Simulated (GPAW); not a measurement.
Computed results, one entry a study.

Dielectric function and optical constants of TlCl. Symmetry: Pm-3m, No. 221, cubic system. The conventional cell has a = 3.834 Å, b = 3.834 Å, c = 3.834 Å, α = 90.00°, β = 90.00°, γ = 90.00°. Tl has 8 Cl at 3.32 Å nearest. Cl has 8 Tl at 3.32 Å nearest. Farther neighbours and most contacts between anions are not listed. The calculation used DFT, LDA, plane-wave PAW (GPAW data sets), scalar-relativistic, RPA, optical limit (and 2 further levels or steps) in GPAW 26.7.0, with response mesh 10×10×10, line width 0.1 eV, local field cutoff 50 eV, cutoff 400 eV, RPA kernel in one of its runs. The electronic dielectric constant ε∞, mean over x, y and z (by symmetry where fewer were run) (RPA) is 5.37, the main peak of Im epsilon, first axis is 4.91 eV and the centre of weight of the strongest loss peak in the window, first axis is 17.8 eV. It took 3 runs, 78 s in all on 1 thread of Arm Neoverse V1, shared host (the runs of this entry). At this level (LDA, RPA) TlCl has ε∞ = 5.37 and n = 2.35 at 1550 nm, and Im ε peaks at 4.9 eV. On the mesh the gap is 1.82 eV and the least direct gap 1.82 eV. The database entry behind the starting cell differs from later determinations by our own check (0.1 to 0.3 % short, probably kX units). Excitons and phonon-assisted transitions are missing; LDA gaps are as a rule too small, which pulls the onset down and ε∞ up, while the missing spin-orbit coupling works the other way with such heavy atoms. Distinct maxima of Im ε, read by a parabola through the highest points, lie at 2.88 eV (2.7), 4.91 eV (12), 5.90 eV (5.9) and 7.44 eV (3.2).

Optical response of KI. The structure is cubic, space group Fm-3m (No. 225). The conventional cell has a = 7.066 Å, b = 7.066 Å, c = 7.066 Å, α = 90.00°, β = 90.00°, γ = 90.00°. Nearest to I lie 6 K at 3.53 Å. K has 6 I at 3.53 Å nearest. Farther neighbours and most contacts between anions are not listed. The calculation used DFT, LDA, plane-wave PAW (GPAW data sets), scalar-relativistic, RPA, optical limit (and 2 further levels or steps) in GPAW 26.7.0, with response mesh 10×10×10, line width 0.2 eV, local field cutoff 80 eV, cutoff 400 eV, RPA kernel in one of its runs. The electronic dielectric constant ε∞, mean over x, y and z (by symmetry where fewer were run) (RPA) is 2.73. The main peak of Im epsilon, first axis is 5.95 eV and the centre of weight of the strongest loss peak in the window, first axis is 11.1 eV. It took 3 runs, 2.1 min in all on 1 thread of Arm Neoverse V1, shared host (the runs of this entry). At this level (LDA, RPA) KI has ε∞ = 2.73 and n = 1.66 at 1550 nm, and Im ε peaks at 6.0 eV. On the mesh the gap is 3.62 eV and the least direct gap 3.62 eV. Excitons and phonon-assisted transitions are missing; LDA gaps are as a rule too small, which pulls the onset down and ε∞ up. Distinct maxima of Im ε, read by a parabola through the highest points, lie at 5.95 eV (3.6), 7.80 eV (2.7), 9.26 eV (2.8) and 14.27 eV (0.94). Spin-orbit coupling is left out although heavy atoms are present.

```
I K
1.0
     0.00000    3.53277    3.53277
     3.53277    0.00000    3.53277
     3.53277    3.53277    0.00000
I K
1 1
Cartesian
  3.5328 3.5328 3.5328
  0.0000 0.0000 0.0000
```

[Machine, clock and banner lines and Python warnings are left out of the logs.]

[Logs are printed without paths, hosts, clocks, repeated set-up lines and the standing remarks that a program may print on its own settings, such as how far it seeks lower states.]

[Hosts, paths, dates, database ids (printed as entryN), source tags and the programs' standing remarks are cut or masked in the printed files.]
